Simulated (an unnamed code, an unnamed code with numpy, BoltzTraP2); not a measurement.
# Band extrema and thermoelectric coefficients of CdSe, part 3 of 3

How do electrons and holes move in CdSe? Find the band edges, their curvature and the transport coefficients against doping.

unnamed code; DFT LDA, scalar-relativistic, plane waves, PAW.

So far, gap on the ground-state mesh (eV): step 2 (a first look on a coarse mesh) 0.271; step 3 (relaxing cell and atoms, k-mesh 10×10×10, smearing width 0.01 eV) 0.405; step 6 (k-mesh 10×10×10, smearing width 0.01 eV, other band count) 0.405.

**7. Transport from the interpolated bands**

The bands are interpolated by star functions and summed on a fine mesh. With rigid bands and one relaxation time τ, the Seebeck coefficient is free of τ and the conductivities scale with it.

This step: DFT LDA, scalar-relativistic, plane waves, PAW (unnamed code with numpy post-processing).

Numbers from this step:

* hole density-of-states mass at 300 K: 1.83 m_e, all valleys
* electron density-of-states mass at 300 K: 0.0563 m_e, all valleys; rough where light
* gap used: 0.4047 eV

Rigid bands, constant relaxation time; rows that the mesh does not resolve are left out; x, y and z agree. Transport, by row:

| T (K) | doping (cm^-3, + holes) | mu - E_VBM (eV) | S x (uV/K) | sigma/tau x (1/(Ω m s)) | kappa_e/tau x (W/(m K s)) | S² sigma/tau x (W/(m K² s)) | R_H, B along z (cm³/C) | Lorenz number (1e-8 V²/K²) | conductivity mass (m_e) | minority/majority carriers | mean S with tau ~ 1/DOS (uV/K) |
| --- | --- | --- | --- | --- | --- | --- | --- | --- | --- | --- | --- |
| 300 | -3.00e20 | 1.446 | -12.6 | 2.96e19 | 2.17e14 | 4.69e9 | -0.0199 | 2.44 | 0.285 | 1.00e-25 | 2.1 |
| 300 | -1.00e20 | 1.095 | -17.3 | 1.45e19 | 1.07e14 | 4.35e9 | -0.0618 | 2.45 | 0.195 | 2.50e-19 | 1.6 |
| 300 | -3.00e19 | 0.8208 | -25.5 | 6.74e18 | 4.95e13 | 4.36e9 | -0.21 | 2.45 | 0.126 | 3.40e-14 | 0.5 |
| 300 | 1.00e17 | 0.1662 | 774.8 | 4.17e15 | 3.73e10 | 2.50e9 | 80.9 | 2.99 | 0.677 | 3.30e-4 | 94.8 |
| 300 | 1.00e18 | 0.1066 | 583.1 | 4.15e16 | 2.25e11 | 1.41e10 | 8.41 | 1.8 | 0.679 | 3.30e-6 | 525 |
| 300 | 3.00e18 | 0.0779 | 488.7 | 1.25e17 | 6.71e11 | 2.98e10 | 2.8 | 1.79 | 0.678 | 3.60e-7 | 439.6 |
| 300 | 1.00e19 | 0.0458 | 385.5 | 4.16e17 | 2.24e12 | 6.19e10 | 0.835 | 1.8 | 0.677 | 3.10e-8 | 338.5 |
| 300 | 3.00e19 | 0.0148 | 292.4 | 1.26e18 | 6.81e12 | 1.07e11 | 0.274 | 1.81 | 0.673 | 3.10e-9 | 248.4 |
| 300 | 1.00e20 | -0.0254 | 193.6 | 4.23e18 | 2.37e13 | 1.59e11 | 0.0789 | 1.86 | 0.666 | 2.00e-10 | 156.8 |
| 300 | 3.00e20 | -0.0785 | 113.3 | 1.26e19 | 7.78e13 | 1.62e11 | 0.0248 | 2.05 | 0.668 | 8.50e-12 | 83.5 |
| 300 | 1.00e21 | -0.1849 | 55.6 | 3.98e19 | 2.76e14 | 1.23e11 | 0.00667 | 2.31 | 0.708 | 4.20e-14 | 34.2 |
| 600 | -3.00e20 | 1.44 | -24.8 | 2.95e19 | 4.28e14 | 1.82e10 | -0.02 | 2.42 | 0.287 | 5.00e-13 | 4.3 |
| 600 | -1.00e20 | 1.087 | -34.7 | 1.44e19 | 2.10e14 | 1.73e10 | -0.0624 | 2.44 | 0.196 | 1.40e-9 | 3.1 |
| 600 | -3.00e19 | 0.8088 | -51.1 | 6.59e18 | 9.32e13 | 1.72e10 | -0.213 | 2.36 | 0.128 | 9.90e-7 | -2.3 |
| 600 | -1.00e19 | 0.63 | -84.1 | 2.99e18 | 3.92e13 | 2.11e10 | -0.642 | 2.19 | 0.0944 | 9.50e-5 | -18.3 |
| 600 | -1.00e18 | 0.4196 | -215.2 | 4.12e17 | 6.41e12 | 1.91e10 | -6.02 | 2.6 | - | 0.052 | -172.4 |
| 600 | -1.00e17 | 0.3477 | -243 | 1.38e17 | 7.88e12 | 8.16e9 | -17.2 | 9.5 | - | 0.69 | -269.8 |
| 600 | 1.00e17 | 0.3279 | -203.4 | 1.04e17 | 9.79e12 | 4.32e9 | -21.2 | 15.6 | - | 0.69 | -299.6 |
| 600 | 1.00e18 | 0.2663 | 222.6 | 7.33e16 | 1.36e13 | 3.63e9 | -11.5 | 31 | - | 0.067 | -390.5 |
| 600 | 3.00e18 | 0.2125 | 486.3 | 1.35e17 | 8.48e12 | 3.20e10 | 0.618 | 10.4 | 0.63 | 0.0085 | -408.8 |
| 600 | 1.00e19 | 0.15 | 460.2 | 4.16e17 | 6.74e12 | 8.81e10 | 0.686 | 2.7 | 0.678 | 7.70e-4 | -84.8 |
| 600 | 3.00e19 | 0.0913 | 373.6 | 1.24e18 | 1.41e13 | 1.73e11 | 0.245 | 1.9 | 0.683 | 8.30e-5 | 233.5 |
| 600 | 1.00e20 | 0.0226 | 273 | 4.12e18 | 4.55e13 | 3.07e11 | 0.0731 | 1.84 | 0.685 | 6.60e-6 | 221.6 |
| 600 | 3.00e20 | -0.0522 | 185.2 | 1.22e19 | 1.41e14 | 4.20e11 | 0.0236 | 1.92 | 0.691 | 5.20e-7 | 144.3 |
| 600 | 1.00e21 | -0.173 | 104.8 | 3.91e19 | 4.99e14 | 4.30e11 | 0.00646 | 2.13 | 0.72 | 1.50e-8 | 70 |
| 900 | -1.00e20 | 1.072 | -52.2 | 1.42e19 | 3.07e14 | 3.86e10 | -0.0635 | 2.41 | 0.199 | 3.50e-6 | 3.4 |
| 900 | -3.00e19 | 0.7889 | -77.8 | 6.33e18 | 1.31e14 | 3.83e10 | -0.219 | 2.29 | 0.134 | 4.50e-4 | -8 |
| 900 | -1.00e19 | 0.605 | -120.6 | 2.80e18 | 5.77e13 | 4.07e10 | -0.65 | 2.29 | 0.102 | 0.014 | -52 |
| 900 | -3.00e18 | 0.4799 | -162 | 1.20e18 | 4.30e13 | 3.16e10 | -1.69 | 3.96 | - | 0.19 | -123.7 |
| 900 | -1.00e18 | 0.4318 | -158.2 | 8.20e17 | 5.14e13 | 2.05e10 | -2.45 | 6.97 | - | 0.57 | -160.1 |
| 900 | -1.00e17 | 0.4101 | -142 | 6.91e17 | 5.85e13 | 1.39e10 | -2.81 | 9.4 | - | 0.95 | -178.2 |
| 900 | 1.00e17 | 0.4054 | -136.7 | 6.67e17 | 6.02e13 | 1.25e10 | -2.89 | 10 | - | 0.95 | -182.1 |
| 900 | 1.00e18 | 0.3853 | -104.4 | 5.79e17 | 6.84e13 | 6.30e9 | -3.12 | 13.1 | - | 0.59 | -200 |
| 900 | 3.00e18 | 0.3478 | 4.5 | 4.78e17 | 8.32e13 | 9560000 | -2.98 | 19.3 | - | 0.24 | -233.9 |
| 900 | 1.00e19 | 0.2722 | 305 | 5.47e17 | 7.90e13 | 5.09e10 | -0.628 | 16 | - | 0.037 | -294.5 |
| 900 | 3.00e19 | 0.1881 | 393.5 | 1.25e18 | 5.17e13 | 1.94e11 | 0.144 | 4.59 | 0.679 | 0.0044 | -259.5 |
| 900 | 1.00e20 | 0.0898 | 321.4 | 4.00e18 | 7.58e13 | 4.13e11 | 0.0661 | 2.11 | 0.705 | 3.80e-4 | 69 |
| 900 | 3.00e20 | -0.0099 | 233.7 | 1.18e19 | 2.05e14 | 6.48e11 | 0.0222 | 1.93 | 0.713 | 3.50e-5 | 164.6 |
| 900 | 1.00e21 | -0.1515 | 145.1 | 3.83e19 | 7.03e14 | 8.05e11 | 0.0062 | 2.04 | 0.737 | 1.70e-6 | 100.2 |

Mean of the diagonal. Table of Seebeck coefficient by p-type doping:

| p-type doping (cm^-3) | 300 K (μV/K) | 600 K (μV/K) | 900 K (μV/K) |
| --- | --- | --- | --- |
| 1.0e17 | 775 | -203 | -137 |
| 1.0e18 | 583 | 223 | -104 |
| 3.0e18 | 489 | 486 | 4.5 |
| 1.0e19 | 386 | 460 | 305 |
| 3.0e19 | 292 | 374 | 394 |
| 1.0e20 | 194 | 273 | 321 |
| 3.0e20 | 113 | 185 | 234 |
| 1.0e21 | 55.6 | 105 | 145 |

Density of states against energy, zero at the valence-band maximum; read off at these points:

energy (eV), density of states (states/eV/cell) and a bar:
```
     -1.5       2.06 ##############################
     -1.4       1.98 #############################
     -1.3       1.97 #############################
     -1.2       1.96 #############################
     -1.1       1.93 ############################
     -1.0       1.96 #############################
     -0.9       1.97 #############################
     -0.8       1.72 #########################
     -0.7       1.29 ###################
     -0.6       1.07 ################
     -0.5       0.88 #############
     -0.4       0.75 ###########
     -0.3       0.61 #########
     -0.2       0.45 #######
     -0.1       0.31 ####
      0.0       0.03 
      0.1       0.00 
      0.2       0.00 
      0.3       0.00 
      0.4       0.00 
      0.5       0.00 
      0.6       0.00 
      0.7       0.01 
      0.8       0.01 
      0.9       0.01 
      1.0       0.02 
      1.1       0.02 
      1.2       0.03 
      1.3       0.03 
      1.4       0.04 #
      1.5       0.05 #
      1.6       0.07 #
      1.7       0.06 #
      1.8       0.08 #
      1.9       0.12 ##
```

The hot, lightly doped rows show conduction by both carriers. Its onset is set by the gap, which a semilocal level does not get right.

Settings: bands on 20×20×20 points, 1607 star functions (5 a point), sums on 120×120×120; no shift of the gap.

The thermal density-of-states mass of electrons, 0.056 mₑ, differs from 0.040 mₑ from the curvature and the valley count: the sum on the mesh is rough for so light a band.

**8. BoltzTraP2**

BoltzTraP2 reads the same dense bands, as an independent check.

This step: DFT LDA, scalar-relativistic, plane waves, PAW; rigid bands, constant relaxation time (BoltzTraP2 26.3.1).

Started as:

```
> btp2 -vv -n 2 interpolate -m 5 -e -0.1 -E 0.1 boltztrap.boltztrap
> btp2 -vv -n 2 integrate interpolation.bt2 300:801:250
```

Numbers of over 12 decimals in the logs are rounded to 6 here.

The program printed:

```text
[... loader messages cut ...]
INFO    │ successfully loaded a VASP calculation
INFO    │ Fermi energy: 0.290490
INFO    │ Number of independent second-order linear response tensors: 1
INFO    │ Nvalence (before BANDANA) = 36.0
INFO    │ BANDANA output
INFO    │ 15 0.110440 0.283049 True
INFO    │ 16 0.180396 0.283049 True
INFO    │ 17 0.194554 0.283049 True
INFO    │ 18 0.297921 0.468925 True
INFO    │ Nvalence (after BANDANA chops off low and high lying bands) = 6.0
INFO    │ there are 256 irreducible k points in the input
INFO    │ 1280 irreducible k points have been requested
INFO    │ 48 unique rotations
INFO    │ 61440 total k points in the sphere
INFO    │ 1522 irreducible k points have been generated
INFO    │ the interpolation took 0.494 s
INFO    │ about to save the results to <dir>
INFO    │ saving the results took 0.0676 s
INFO    │ successfully loaded a BT2 calculation
INFO    │ Fermi energy: 0.290490
INFO    │ sucessfully loaded interpolation.bt2
INFO    │ rebuilding the bands took 0.295 s
INFO    │ computing the DOS took 0.259 s
INFO    │ smoothing the DOS took 0.000426 s
INFO    │ Temperatures: [300. 550. 800.]
INFO    │ Fermi level from DFT: 0.290490
INFO    │ Refined Fermi level: 0.290577
INFO    │ Intrinsic chemical potential for each T: [0.29057737 0.29505056 0.29719305]
INFO    │ Chemical potentials: [0.13405844 0.13453346 0.13500848 0.1354835  0.13595851 0.13643353
INFO    │  ...
INFO    │ computing the FD moments took 0.154 s
INFO    │ trace output file: interpolation.trace
INFO    │ conductivity/seebeck output file: interpolation.condtens
INFO    │ Hall coefficient output file: interpolation.halltens
INFO    │ JSON output file: interpolation.btj
```

It took 4.2 s on 2 threads of Arm Neoverse V2, shared host; peak memory 0.44 GiB; 4.3 s of CPU time.

Resolved: 1.6 or more steps of the interpolation mesh to the thermal or Fermi wavevector, and some 400 points in the thermal shell; interpolated between the rows of .condtens and .halltens to the stated doping; x, y and z agree. Transport, by row:

| T (K) | doping (cm^-3, + holes) | mu - E_VBM (eV) | S x (uV/K) | sigma/tau x (1/(Ω m s)) | kappa_e/tau x (W/(m K s)) | R_H xyz, B along z (cm³/C) | resolved by the mesh |
| --- | --- | --- | --- | --- | --- | --- | --- |
| 300 | -1.00e21 | 1.965 | -14.5 | 6.50e19 | 4.12e14 | -0.00486 | yes |
| 300 | -3.00e20 | 1.444 | -1.7 | 2.96e19 | 2.21e14 | -0.02 | yes |
| 300 | -1.00e20 | 1.099 | -31.2 | 1.58e19 | 9.34e13 | -0.0566 | no |
| 300 | -3.00e19 | 0.8209 | -12 | 6.84e18 | 5.11e13 | -0.209 | no |
| 300 | -1.00e19 | 0.6469 | -25.8 | 3.66e18 | 1.67e13 | -0.548 | no |
| 300 | -1.00e18 | 0.459 | -133.1 | 5.47e17 | 1.70e12 | -5.04 | no |
| 300 | 1.00e18 | 0.1061 | 589.6 | 4.11e16 | 2.14e11 | 7.2 | yes |
| 300 | 1.00e19 | 0.0453 | 391.7 | 4.13e17 | 2.14e12 | 0.726 | yes |
| 300 | 3.00e19 | 0.0142 | 298 | 1.25e18 | 6.50e12 | 0.246 | yes |
| 300 | 1.00e20 | -0.0259 | 197.1 | 4.29e18 | 2.25e13 | 0.0786 | yes |
| 300 | 3.00e20 | -0.0784 | 109.8 | 1.29e19 | 7.65e13 | 0.0276 | yes |
| 300 | 1.00e21 | -0.1849 | 57 | 3.95e19 | 2.73e14 | 0.0065 | yes |
| 550 | -1.00e21 | 1.959 | -19.3 | 6.16e19 | 8.40e14 | -0.0051 | yes |
| 550 | -3.00e20 | 1.441 | -19.9 | 2.97e19 | 3.95e14 | -0.0198 | yes |
| 550 | -1.00e20 | 1.091 | -34.8 | 1.45e19 | 1.90e14 | -0.0616 | no |
| 550 | -3.00e19 | 0.8136 | -43.5 | 6.74e18 | 8.57e13 | -0.209 | no |
| 550 | -1.00e19 | 0.6363 | -74.4 | 3.06e18 | 3.59e13 | -0.633 | no |
| 550 | -1.00e18 | 0.4269 | -203.4 | 4.16e17 | 4.77e12 | -6.14 | no |
| 550 | 1.00e18 | 0.2394 | 410.5 | 5.39e16 | 7.15e12 | -5.24 | yes |
| 550 | 1.00e19 | 0.1307 | 455.2 | 4.17e17 | 4.87e12 | 0.725 | yes |
| 550 | 3.00e19 | 0.0767 | 363.9 | 1.25e18 | 1.23e13 | 0.249 | yes |
| 550 | 1.00e20 | 0.0129 | 262.3 | 4.16e18 | 4.13e13 | 0.075 | yes |
| 550 | 3.00e20 | -0.0578 | 174.3 | 1.23e19 | 1.31e14 | 0.0244 | yes |
| 550 | 1.00e21 | -0.1757 | 97.9 | 3.91e19 | 4.64e14 | 0.00645 | yes |
| 800 | -1.00e21 | 1.949 | -29 | 6.14e19 | 1.29e15 | -0.00513 | yes |
| 800 | -3.00e20 | 1.433 | -32.1 | 2.94e19 | 5.66e14 | -0.02 | yes |
| 800 | -1.00e20 | 1.08 | -47.4 | 1.43e19 | 2.77e14 | -0.063 | yes |
| 800 | -3.00e19 | 0.7989 | -68.6 | 6.48e18 | 1.18e14 | -0.215 | no |
| 800 | -1.00e19 | 0.6167 | -110.6 | 2.85e18 | 4.95e13 | -0.651 | no |
| 800 | -1.00e18 | 0.42 | -181.2 | 6.04e17 | 2.82e13 | -3.61 | no |
| 800 | 1.00e18 | 0.353 | -89.9 | 3.32e17 | 4.45e13 | -5.42 | no |
| 800 | 1.00e19 | 0.2305 | 401.7 | 4.61e17 | 3.78e13 | -0.0213 | yes |
| 800 | 3.00e19 | 0.1541 | 398 | 1.23e18 | 2.95e13 | 0.203 | yes |
| 800 | 1.00e20 | 0.0657 | 307.8 | 4.04e18 | 6.28e13 | 0.0696 | yes |
| 800 | 3.00e20 | -0.0255 | 219 | 1.20e19 | 1.84e14 | 0.0229 | yes |
| 800 | 1.00e21 | -0.1598 | 132.9 | 3.85e19 | 6.37e14 | 0.00627 | yes |

Where its mesh resolves the carriers it lies within 11 µV/K of the own sums, in the mean over directions.

**9. Transport again, with the gap or the interpolation changed**

Another number of star functions tests whether the interpolation has settled.

This step: DFT LDA, scalar-relativistic, plane waves, PAW (unnamed code with numpy post-processing).

Numbers from this step:

```
hole density-of-states mass at 300 K     : 1.85 m_e, all valleys
electron density-of-states mass at 300 K : 0.061 m_e, all valleys; rough where light
```

Mean of the diagonal. Table of Seebeck coefficient by n-type doping:

| n-type doping (cm^-3) | 300 K (μV/K) | 600 K (μV/K) | 900 K (μV/K) |
| --- | --- | --- | --- |
| 1.0e17 | - | - | - |
| 1.0e18 | - | - | - |
| 3.0e18 | - | - | -161 |
| 1.0e19 | - | - | - |
| 3.0e19 | - | - | -74.8 |
| 1.0e20 | -22.7 | -35.7 | -52.8 |
| 3.0e20 | -17.5 | -24.8 | - |
| 1.0e21 | - | - | - |

Mean of the diagonal. Table of Seebeck coefficient by p-type doping:

| p-type doping (cm^-3) | 300 K (μV/K) | 600 K (μV/K) | 900 K (μV/K) |
| --- | --- | --- | --- |
| 1.0e17 | 778 | - | - |
| 1.0e18 | 587 | 214 | -104 |
| 3.0e18 | 493 | 482 | 1.5 |
| 1.0e19 | 389 | 459 | 299 |
| 3.0e19 | 295 | 373 | 391 |
| 1.0e20 | 194 | 272 | 320 |
| 3.0e20 | 112 | 184 | 232 |
| 1.0e21 | 55.2 | 104 | 144 |

The hot, lightly doped rows show conduction by both carriers. Its onset is set by the gap, which a semilocal level does not get right.

Settings: bands on 20×20×20 points, 361 star functions (1 a point), sums on 70×70×70; no shift of the gap.

For p-type 1e18 cm⁻³ at 900 K the Seebeck coefficient goes from -104 to -104 µV/K.

**10. What came out**

```yaml
gap: 0.405 eV, direct
valence_band_maximum: Γ
conduction_band_minimum: Γ
electron_masses_m: 0.0403, 0.0403, 0.0403
hole_masses_along_100_from_the_top_branch_down_m: 0.623, 0.623, 0.0412
hole_masses_along_111_from_the_top_branch_down_m: 1.31, 1.31, 0.0385
seebeck_coefficient_at_300_k_p_type_1e19_cm_minus3_x_y_z: 386, 386, 386 µV/K
```

CdSe has a direct gap of 0.40 eV at this level, from Γ to Γ, with conductivity masses of 0.040 mₑ (from the curvature) for electrons and 0.68 mₑ (thermal average) for holes. The conduction valley is nearly isotropic. It turns non-parabolic quickly (2.3 per eV), so the mass rises with filling. The valence top is 3-fold degenerate, so holes have several branches whose masses depend on direction. Spin–orbit coupling, left out here, would split a branch off, which lowers the hole density of states and the p-type Seebeck coefficient. At 1e20 cm⁻³ and 300 K the power factor over τ is larger for holes, by a factor of 37; equal relaxation times are assumed, which favours heavy bands. At low doping and high temperature, carriers excited across this gap cut the Seebeck coefficient and raise the Lorenz number. BoltzTraP2 and the finer own interpolation differ by 6 µV/K in the median over 7 shared points, 11 at most. In a two-band k·p picture mₑ/m* = 1 + E_P/E_g, which gives a Kane energy of 10 eV: the mass scales with the gap, so a level that opens the gap makes the electrons heavier. Between 1e17 and 1e18 cm⁻³ the Seebeck coefficient of holes falls by 192 µV/K, the (k/e) ln 10 = 198 µV/K a decade of a non-degenerate gas. Semilocal functionals usually give gaps that are too small, and light masses that are too light along with them. Spin–orbit coupling is left out, which can shift and split bands of the heavier elements.

[Launcher and loader lines and one remark on files are left out of these logs.]

[Logs are printed without paths, hosts, clocks, repeated set-up lines and the standing remarks that a program may print on its own settings, such as how far it seeks lower states.]

[Hosts, paths, dates, database ids (printed as entryN), source tags and the programs' standing remarks are cut or masked in the printed files.]
